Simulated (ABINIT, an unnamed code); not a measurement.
# AlN (P6_3mc): response to strain, field and displacements

Wanted: the second derivatives of the energy of AlN (P6_3mc) by strain, field and displacement.

Program: ABINIT 10.8.3. Level of theory: DFT LDA, scalar-relativistic, plane waves, PseudoDojo norm-conserving pseudopotentials. Results are calculated unless marked as measured.

The database entry behind the starting cell differs from later determinations by our own check (inner coordinate u about 0.002 short), so it need not match the best structure at ambient conditions.

## (1) The structure

It takes space group P6_3mc (No. 186, hexagonal). The conventional cell has a = 3.082 Å, b = 3.082 Å, c = 4.934 Å, α = 90.00°, β = 90.00°, γ = 120.00°. Nearest to Al lie 4 N at 1.87 to 1.88 Å. Nearest to N lie 4 Al at 1.87 to 1.88 Å. Farther neighbours and most contacts between anions are not listed.

Coordinates:

```xyz
4
Lattice="3.0823 0.0000 0.0000 -1.5411 2.6693 0.0000 0.0000 0.0000 4.9336" Properties=species:S:1:pos:R:3 pbc="T T T"
Al    0.0000    1.7795   -0.0048
Al    1.5411    0.8898    2.4620
N     0.0000    1.7795    1.8796
N     1.5411    0.8898    4.3464
```

## (2) Relaxing the cell and atoms

The harmonic expansion starts where the forces on the atoms vanish, and stress shifts the frequencies, so cell and atoms are relaxed with tight thresholds.

The starting cell comes from a relaxation made beforehand in the unnamed code (LDA, PseudoDojo NC).

relax.abi reads:

```
# relaxation
ionmov 2
optcell 2
dilatmx 1.08
ntime 40
tolmxf 1.0d-05
tolvrs 1.0d-14
prtwf 0
prtden 0
chksymtnons 0

# basis, mesh and filling
ecut 36.0
ecutsm 0.5
ngkpt 9 9 4
nshiftk 1
shiftk 0.0 0.0 0.0
istwfk *1
occopt 1
nband 8
nstep 100
diemac 9.0
prtebands 0
prtgsr 0
useylm 1

# cell and atoms
acell 5.824627576 5.824627576 9.323177525
rprim 
    1.0 0.0 0.0
    -0.5 0.8660254038 0.0
    0.0 0.0 1.0
ntypat 2
znucl 13 7
natom 4
typat 1 1 2 2
xred 
    1/3 2/3 -0.0009780458
    2/3 1/3 0.4990219542
    1/3 2/3 0.3809780458
    2/3 1/3 0.8809780458
pp_dirpath "./pseudo"
pseudos "Al.upf, N.upf"
```

Command:

```
OMP_NUM_THREADS=1 mpirun -n 8 abinit relax.abi > relax.log
```

Numbers of over 12 decimals in the logs are rounded to 6 here.

relax.abo, the main output file:

```text
[banners, grids, parts of the stress and lines that vanish by symmetry left out]
- input  file    -> relax.abi
- output file    -> relax.abo
- root for input  files -> relaxi
[...]
Symmetries : space group P6_3 m c (#186); Bravais hP (primitive hexag.)
[...]
mpw =        3592          nfft =       77760          nkpt =          36
[...]
== DATASET  1 ==================================================================
[...]
cutoff_energies: {ecut:  36.0, pawecutdg:  -1.0, }
[...]
ETOT  1  -25.366034064099    -2.537E+01 2.171E-01 1.071E+03
 ETOT  2  -25.497353398353    -1.313E-01 3.908E-04 7.622E+02
 ETOT  3  -25.685349082979    -1.880E-01 1.872E-03 7.926E+00
 ETOT  4  -25.686989713587    -1.641E-03 2.198E-05 1.653E-01
 ETOT  5  -25.687026806371    -3.709E-05 3.338E-07 2.387E-04
[...]
At SCF step   11       vres2   =  2.07E-15 < tolvrs=  1.00E-14 =>converged.
[...]
sigma(1 1)=  1.57189223E-07  sigma(3 2)=  0.00000000E+00
  sigma(2 2)=  1.57189133E-07  sigma(3 1)=  0.00000000E+00
  sigma(3 3)= -2.53890569E-07  sigma(2 1)=  0.00000000E+00
[...]
convergence: {deltae: -7.105E-15, res2:  2.069E-15, residm:  8.674E-16, diffor: null, }
etotal    :  -2.56870269E+01
[...]
ETOT  1  -25.687026873001    -2.569E+01 1.063E-10 1.308E-06
[...]
At SCF step    7       vres2   =  3.03E-16 < tolvrs=  1.00E-14 =>converged.
[...]
sigma(1 1)=  7.69477594E-08  sigma(3 2)=  0.00000000E+00
  sigma(2 2)=  7.69476692E-08  sigma(3 1)=  0.00000000E+00
  sigma(3 3)= -1.44056040E-07  sigma(2 1)=  0.00000000E+00
[...]
convergence: {deltae: -4.761E-13, res2:  3.026E-16, residm:  5.933E-19, diffor: null, }
etotal    :  -2.56870269E+01
[...]
ETOT  1  -25.687026873460    -2.569E+01 5.851E-11 8.829E-07
[...]
ETOT  6  -25.687026873552    -2.878E-13 1.313E-17 5.722E-14
 ETOT  7  -25.687026873551     2.345E-13 2.550E-19 2.344E-16
 At SCF step    7       vres2   =  2.34E-16 < tolvrs=  1.00E-14 =>converged.
[...]
sigma(1 1)= -1.96171599E-09  sigma(3 2)=  0.00000000E+00
  sigma(2 2)= -1.96180614E-09  sigma(3 1)=  0.00000000E+00
  sigma(3 3)= -2.00686504E-08  sigma(2 1)=  0.00000000E+00
[...]
convergence: {deltae:  2.345E-13, res2:  2.344E-16, residm:  2.550E-19, diffor: null, }
etotal    :  -2.56870269E+01
[...]
At Broyd/MD step   3, gradients are converged :
[...]
sigma(1 1)= -1.96171599E-09  sigma(3 2)=  0.00000000E+00
  sigma(2 2)= -1.96180614E-09  sigma(3 1)=  0.00000000E+00
  sigma(3 3)= -2.00686504E-08  sigma(2 1)=  0.00000000E+00
[...]
- sigma(1 1)= -5.77156770E-05  sigma(3 2)=  0.00000000E+00
- sigma(2 2)= -5.77183293E-05  sigma(3 1)=  0.00000000E+00
- sigma(3 3)= -5.90440080E-04  sigma(2 1)=  0.00000000E+00
[...]
fcart     -0.0000000000E+00 -0.0000000000E+00  4.3831443939E-06
           strten     -1.9617159867E-09 -1.9618061377E-09 -2.0068650416E-08
================================================================================

[key lines of the parts left out:]
pressure_GPa:   2.3529E-04
Total energy (etotal) [Ha]= -2.56870268735513E+01
```

It took 15 s on 8 MPI ranks of Arm Neoverse V1, shared host.

Little changed from the start: no atom moved by 0.005 Å and no cell edge by 0.1 %.

Read from the output:

```yaml
volume_per_atom: 10.15 Å³
pressure: 2.35e-4 GPa
```

## (3) Self-consistent run for the response

The response is built on these wavefunctions, so the potential is converged far more tightly than an energy would need. ecutsm smooths the kinetic energy at the cutoff, which the strain response needs since the basis changes with the cell.

gs.abi reads:

```
# ground state
tolvrs 1.0d-16
prtden 1
prtwf 1

# basis, mesh and filling
ecut 36.0
ecutsm 0.5
ngkpt 9 9 4
nshiftk 1
shiftk 0.0 0.0 0.0
istwfk *1
occopt 1
nband 8
nstep 100
diemac 9.0
prtebands 0
prtgsr 0
useylm 1

# cell and atoms
acell 5.824569298 5.824569298 9.323339496
rprim 
    1.0 0.0 0.0
    -0.5 0.8660254038 0.0
    0.0 0.0 1.0
ntypat 2
znucl 13 7
natom 4
typat 1 1 2 2
xred 
    1/3 2/3 -0.0009779783
    2/3 1/3 0.4990220217
    1/3 2/3 0.3809779783
    2/3 1/3 0.8809779783
pp_dirpath "./pseudo"
pseudos "Al.upf, N.upf"
```

Command:

```
OMP_NUM_THREADS=1 mpirun -n 8 abinit gs.abi > gs.log
```

gs.abo, the main output file:

```text
[banners, grids, parts of the stress and lines that vanish by symmetry left out]
- input  file    -> gs.abi
- output file    -> gs.abo
- root for input  files -> gsi
[...]
Symmetries : space group P6_3 m c (#186); Bravais hP (primitive hexag.)
[...]
mpw =        2853          nfft =       55296          nkpt =          36
[...]
== DATASET  1 ==================================================================
[...]
cutoff_energies: {ecut:  36.0, pawecutdg:  -1.0, }
[...]
ETOT  1  -25.367805553542    -2.537E+01 2.244E-01 7.425E+02
 ETOT  2  -25.508056338666    -1.403E-01 5.673E-04 5.104E+02
 ETOT  3  -25.685114920130    -1.771E-01 1.789E-03 6.388E+00
 ETOT  4  -25.686975433977    -1.861E-03 2.541E-05 1.605E-01
 ETOT  5  -25.687026717790    -5.128E-05 4.888E-07 4.359E-04
[...]
ETOT 12  -25.687026876293     2.487E-14 1.425E-17 2.045E-16
 ETOT 13  -25.687026876293    -1.847E-13 8.206E-19 8.520E-19
 At SCF step   13       vres2   =  8.52E-19 < tolvrs=  1.00E-16 =>converged.
[...]
sigma(1 1)= -2.02075457E-09  sigma(3 2)=  0.00000000E+00
  sigma(2 2)= -2.02084472E-09  sigma(3 1)=  0.00000000E+00
  sigma(3 3)= -2.01709722E-08  sigma(2 1)=  0.00000000E+00
[...]
convergence: {deltae: -1.847E-13, res2:  8.520E-19, residm:  8.206E-19, diffor: null, }
etotal    :  -2.56870269E+01
[...]
sigma(1 1)= -2.02075457E-09  sigma(3 2)=  0.00000000E+00
  sigma(2 2)= -2.02084472E-09  sigma(3 1)=  0.00000000E+00
  sigma(3 3)= -2.01709722E-08  sigma(2 1)=  0.00000000E+00
[...]
- sigma(1 1)= -5.94526521E-05  sigma(3 2)=  0.00000000E+00
- sigma(2 2)= -5.94553044E-05  sigma(3 1)=  0.00000000E+00
- sigma(3 3)= -5.93450492E-04  sigma(2 1)=  0.00000000E+00
[...]
fcart      9.2458174515E-29  5.3380751944E-29  4.3816130160E-06
           strten     -2.0207545719E-09 -2.0208447233E-09 -2.0170972228E-08
================================================================================

[key lines of the parts left out:]
pressure_GPa:   2.3745E-04
```

It took 5.9 s on 8 MPI ranks; 46 s of CPU time.

Read from the output:

```yaml
pressure: 2.37e-4 GPa
```

The cell stands at 2.4e-4 GPa, close enough for phonons.

## (4) Empty bands

Empty bands on the ground state's density check that the gap assumed so far is there in this cell.

gap.abi reads:

```
# empty bands on the ground state's density
iscf -2
getden_filepath "gso_DEN"
tolwfr 1.0d-12
nbdbuf 2
prtwf 0

# basis, mesh and filling
ecut 36.0
ecutsm 0.5
ngkpt 9 9 4
nshiftk 1
shiftk 0.0 0.0 0.0
istwfk *1
occopt 1
nband 12
nstep 100
diemac 9.0
prtebands 0
prtgsr 0
useylm 1

# cell and atoms
acell 5.824569298 5.824569298 9.323339496
rprim 
    1.0 0.0 0.0
    -0.5 0.8660254038 0.0
    0.0 0.0 1.0
ntypat 2
znucl 13 7
natom 4
typat 1 1 2 2
xred 
    1/3 2/3 -0.0009779783
    2/3 1/3 0.4990220217
    1/3 2/3 0.3809779783
    2/3 1/3 0.8809779783
pp_dirpath "./pseudo"
pseudos "Al.upf, N.upf"
```

Command:

```
OMP_NUM_THREADS=1 mpirun -n 8 abinit gap.abi > gap.log
```

gap.abo, the main output file:

```text
[banners, grids, parts of the stress and lines that vanish by symmetry left out]
- input  file    -> gap.abi
- output file    -> gap.abo
- root for input  files -> gapi
[...]
Symmetries : space group P6_3 m c (#186); Bravais hP (primitive hexag.)
[...]
mpw =        2853          nfft =       55296          nkpt =          36
[...]
== DATASET  1 ==================================================================
[...]
cutoff_energies: {ecut:  36.0, pawecutdg:  -1.0, }
[...]
-outvars: echo values of variables after computation
            acell      5.8245692980E+00  5.8245692980E+00  9.3233394960E+00 Bohr
================================================================================
```

Elapsed: 4.6 s, on 8 MPI ranks; 36 s of CPU time.

Numbers from this step:

```
gap on the k-mesh : 4.490 eV
```

In this cell the gap on the mesh is 4.5 eV, direct, so fixed occupations hold.

## (5) Linear response at Γ

The derivative of the wavefunctions by k comes first, since the response to a field is built on it; then the field and the displacements that symmetry doesn't supply are solved at q = 0. Strain perturbations add the elastic and piezoelectric tensors.

It reads the wavefunctions written in step 3.

dfpt_gamma.abi reads:

```
ndtset 2

# common to the responses
getwfk_filepath "gso_WFK"
kptopt 2
nqpt 1
qpt 0.0 0.0 0.0
asr 0
chneut 0

# d/dk
rfelfd1 2
rfdir1 1 1 1
iscf1 -3
tolwfr1 1.0d-20

# displacements, field, strain
rfphon2 1
rfatpol2 1 4
rfdir2 1 1 1
rfelfd2 3
getddk2 1
rfstrs2 3
tolvrs2 1.0d-10
prtwf2 0

# basis, mesh and filling
ecut 36.0
ecutsm 0.5
ngkpt 9 9 4
nshiftk 1
shiftk 0.0 0.0 0.0
istwfk *1
occopt 1
nband 8
nstep 100
diemac 9.0
prtebands 0
prtgsr 0
useylm 1

# cell and atoms
acell 5.824569298 5.824569298 9.323339496
rprim 
    1.0 0.0 0.0
    -0.5 0.8660254038 0.0
    0.0 0.0 1.0
ntypat 2
znucl 13 7
natom 4
typat 1 1 2 2
xred 
    1/3 2/3 -0.0009779783
    2/3 1/3 0.4990220217
    1/3 2/3 0.3809779783
    2/3 1/3 0.8809779783
pp_dirpath "./pseudo"
pseudos "Al.upf, N.upf"
```

Command:

```
OMP_NUM_THREADS=1 mpirun -n 8 abinit dfpt_gamma.abi > dfpt_gamma.log
```

dfpt_gamma.abo, the main output file:

```text
[banners, grids, parts of the stress and lines that vanish by symmetry left out]
- input  file    -> dfpt_gamma.abi
- output file    -> dfpt_gamma.abo
- root for input  files -> dfpt_gammai
[...]
DATASET    1 : space group P6_3 m c (#186); Bravais hP (primitive hexag.)
[...]
nfft =       55296          nkpt =         163
[...]
DATASET    2 : space group P6_3 m c (#186); Bravais hP (primitive hexag.)
[...]
nfft =       55296          nkpt =         163
[...]
== DATASET  1 ==================================================================
[...]
cutoff_energies: {ecut:  36.0, pawecutdg:  -1.0, }
[...]
-  7.00000   5.00000  180309                  znucl, zion, pspdat
[...]
Perturbation : derivative vs k along direction   1
[...]
-ETOT  1  -25.148549200120     -2.515E+01 3.005E+02 0.000E+00
 ETOT  2  -25.263331181070     -1.148E-01 4.021E+01 0.000E+00
 ETOT  3  -25.264895662764     -1.564E-03 1.498E-02 0.000E+00
 ETOT  4  -25.264926420262     -3.076E-05 2.774E-04 0.000E+00
 ETOT  5  -25.264927156322     -7.361E-07 5.025E-07 0.000E+00
[...]
At SCF step   15   max residual=  9.97E-21 < tolwfr=  1.00E-20 =>converged.
[...]
Perturbation : derivative vs k along direction   2
[...]
-ETOT  1  -25.149640488991     -2.515E+01 3.005E+02 0.000E+00
[...]
At SCF step   15   max residual=  9.99E-21 < tolwfr=  1.00E-20 =>converged.
[...]
Perturbation : derivative vs k along direction   3
[...]
-ETOT  1  -7.357267     -7.357E+00 4.925E+01 0.000E+00
[...]
At SCF step   16   max residual=  9.97E-21 < tolwfr=  1.00E-20 =>converged.
[...]
1        1       1.5710751142   -0.0000000000
     1        2      -0.5442363840   -0.0000000000
     1        3       0.0000000000    0.0000000000
     2        1      -0.5442363840   -0.0000000000
     2        2       0.9426450685    0.0000000000
     2        3       0.0000000000    0.0000000000
     3        1       0.0000000000    0.0000000000
     3        2       0.0000000000    0.0000000000
     3        3       0.9616405965   -0.0000000000
[...]
== DATASET  2 ==================================================================
[...]
cutoff_energies: {ecut:  36.0, pawecutdg:  -1.0, }
[...]
Perturbation : displacement of atom   1   along direction   1
[...]
-ETOT  1   5.908883     -1.931E+01 1.712E-01 3.510E+02
[...]
At SCF step   10       vres2   =  3.19E-11 < tolvrs=  1.00E-10 =>converged.
[...]
Perturbation : displacement of atom   1   along direction   3
[...]
-ETOT  1   21.081594788443     -6.942E+01 6.911E-01 5.640E+03
[...]
At SCF step   12       vres2   =  9.83E-11 < tolvrs=  1.00E-10 =>converged.
[...]
Perturbation : displacement of atom   3   along direction   1
[...]
-ETOT  1   8.928301     -1.235E+03 2.340E+00 4.603E+03
[...]
At SCF step   10       vres2   =  6.30E-11 < tolvrs=  1.00E-10 =>converged.
[...]
Perturbation : displacement of atom   3   along direction   3
[...]
-ETOT  1   32.131172186122     -3.235E+03 3.062E+00 7.225E+04
[...]
At SCF step   12       vres2   =  7.90E-12 < tolvrs=  1.00E-10 =>converged.
[...]
Perturbation : homogeneous electric field along direction   1
[...]
-ETOT  1  -110.37964863385     -1.104E+02 8.263E+00 7.364E+03
[...]
Perturbation : homogeneous electric field along direction   3
[...]
-ETOT  1  -34.508413606898     -3.451E+01 4.311E+00 1.836E+03
[...]
-ETOT  1   10.954784011161     -2.473E+01 9.884E+03 1.155E+04
[...]
-ETOT  1   10.945110246766     -2.474E+01 8.959E+03 1.154E+04
[...]
-ETOT  1   10.803599867931     -2.696E+01 1.661E+03 1.125E+04
[...]
-ETOT  1   1.632843     -1.541E+01 1.267E+03 1.059E+03
[...]
-ETOT  1   1.633691     -1.541E+01 1.403E+03 1.058E+03
[...]
At SCF step    9       vres2   =  2.54E-12 < tolvrs=  1.00E-10 =>converged.
[...]
-ETOT  1   2.410798     -1.648E+01 2.407E+03 2.259E+03
[...]
ETOT  7   1.735138     -4.790E-10 2.390E-10 5.941E-09
 ETOT  8   1.735138     -1.294E-11 5.470E-12 6.643E-11
 At SCF step    8       vres2   =  6.64E-11 < tolvrs=  1.00E-10 =>converged.
[...]
Dielectric tensor, in cartesian coordinates,
[...]
1    6   1    6         4.3499191673        -0.0000000000
   1    6   2    6        -0.0000000000        -0.0000000000
   1    6   3    6        -0.0000000000        -0.0000000000
   2    6   1    6        -0.0000000000        -0.0000000000
   2    6   2    6         4.3499191674        -0.0000000000
   2    6   3    6        -0.0000000000        -0.0000000000
   3    6   1    6        -0.0000000000        -0.0000000000
   3    6   2    6        -0.0000000000        -0.0000000000
   3    6   3    6         4.5654397380        -0.0000000000
  Effective charges, in cartesian coordinates,
[...]
1    1   1    6         2.5081609375         0.0000000000
   2    1   1    6         0.0000000000         0.0000000000
   3    1   1    6         0.0000000000         0.0000000000
   1    2   1    6         2.5081609375         0.0000000000
   2    2   1    6         0.0000000000         0.0000000000
[...]
Effective charges, in cartesian coordinates,
[...]
Rigid-atom elastic tensor , in cartesian coordinates,
[...]
2    4   2    7        -0.2159369065         0.0000000000
   2    4   3    7         0.0000000000         0.0000000000
   2    4   1    8         0.1091255757         0.0000000000
   2    4   2    8        -0.0000000138         0.0000000000
   2    4   3    8         0.0000000027         0.0000000000
   3    4   1    7         0.1140770625         0.0000000000
[...]
Rigid-atom proper piezoelectric tensor, in cartesian coordinates,
[...]
3    6   2    8        -0.0000000000         0.0000000000
   3    6   3    8        -0.0000000000         0.0000000000
  Phonon wavevector (reduced coordinates) :  0.00000  0.00000  0.00000
 Phonon energies in Hartree :
[...]
Phonon frequencies in cm-1    :
- -3.849532E-01 -2.323436E-01 -2.323424E-01  2.416235E+02  2.416235E+02
-  5.544483E+02  6.246380E+02  6.722995E+02  6.722995E+02  6.828843E+02
-  6.828843E+02  7.359132E+02
  Phonon at Gamma, with non-analyticity in the
[...]
Phonon energies in Hartree :
[...]
Phonon frequencies in cm-1    :
- -3.849532E-01 -2.323436E-01 -2.268504E-01  2.416235E+02  2.416235E+02
-  5.544483E+02  6.246380E+02  6.722995E+02  6.722995E+02  6.828843E+02
-  7.359132E+02  9.201778E+02
  Phonon at Gamma, with non-analyticity in the
[...]
Phonon energies in Hartree :
[...]
Phonon frequencies in cm-1    :
- -3.849532E-01 -2.323424E-01 -2.268516E-01  2.416235E+02  2.416235E+02
-  5.544483E+02  6.246380E+02  6.722995E+02  6.722995E+02  6.828843E+02
-  7.359132E+02  9.201778E+02
  Phonon at Gamma, with non-analyticity in the
[...]
Phonon energies in Hartree :
[...]
Phonon frequencies in cm-1    :
- -3.811071E-01 -2.323436E-01 -2.323424E-01  2.416235E+02  2.416235E+02
-  5.544483E+02  6.722995E+02  6.722995E+02  6.828843E+02  6.828843E+02
-  7.359132E+02  8.948097E+02
[...]
fcart2     0.0000000000E+00  0.0000000000E+00  0.0000000000E+00
           strten2     0.0000000000E+00  0.0000000000E+00  0.0000000000E+00
================================================================================
```

It took 3 min on 8 MPI ranks; 22 min of CPU time.

This step gave:

```
miss of the charge sum rule                                       : 0.001372 e
largest acoustic frequency at the zone centre before the sum rule : -0.38 cm⁻¹
highest optical zone-centre mode (no LO-TO term)                  : 735.9 cm⁻¹
lowest optical zone-centre mode                                   : 241.6 cm⁻¹
mean high-frequency dielectric constant                           : 4.422
largest Born charge in size (third of the trace)                  : 2.562 e
```

Born charge (rows field, columns displacement), before the sum rule (e), principal values of the symmetric part by kind of site:

```csv
atom,atoms with these values,low,middle,high,mean
Al1,2,2.51,2.51,2.67,2.56
N3,2,-2.67,-2.51,-2.51,-2.56
```

In full for N3:

```
-2.51  0.00  0.00
 0.00 -2.51  0.00
 0.00  0.00 -2.67
```

High-frequency dielectric tensor:

```
4.35 0.00 0.00
0.00 4.35 0.00
0.00 0.00 4.57
```

The acoustic modes at Γ come out as far as 0.4 cm⁻¹ from zero, where they should vanish, a small numerical error; the Born charges miss their sum rule by 0.0014 e, which is good.

(Continued in part 2 of 4.)

[Host names and launcher messages were left out of these logs when they were recorded.]

[Logs are printed without paths, hosts, clocks, repeated set-up lines and the standing remarks that a program may print on its own settings, such as how far it seeks lower states.]

[Hosts, paths, dates, database ids (printed as entryN), source tags and the programs' standing remarks are cut or masked in the printed files.]
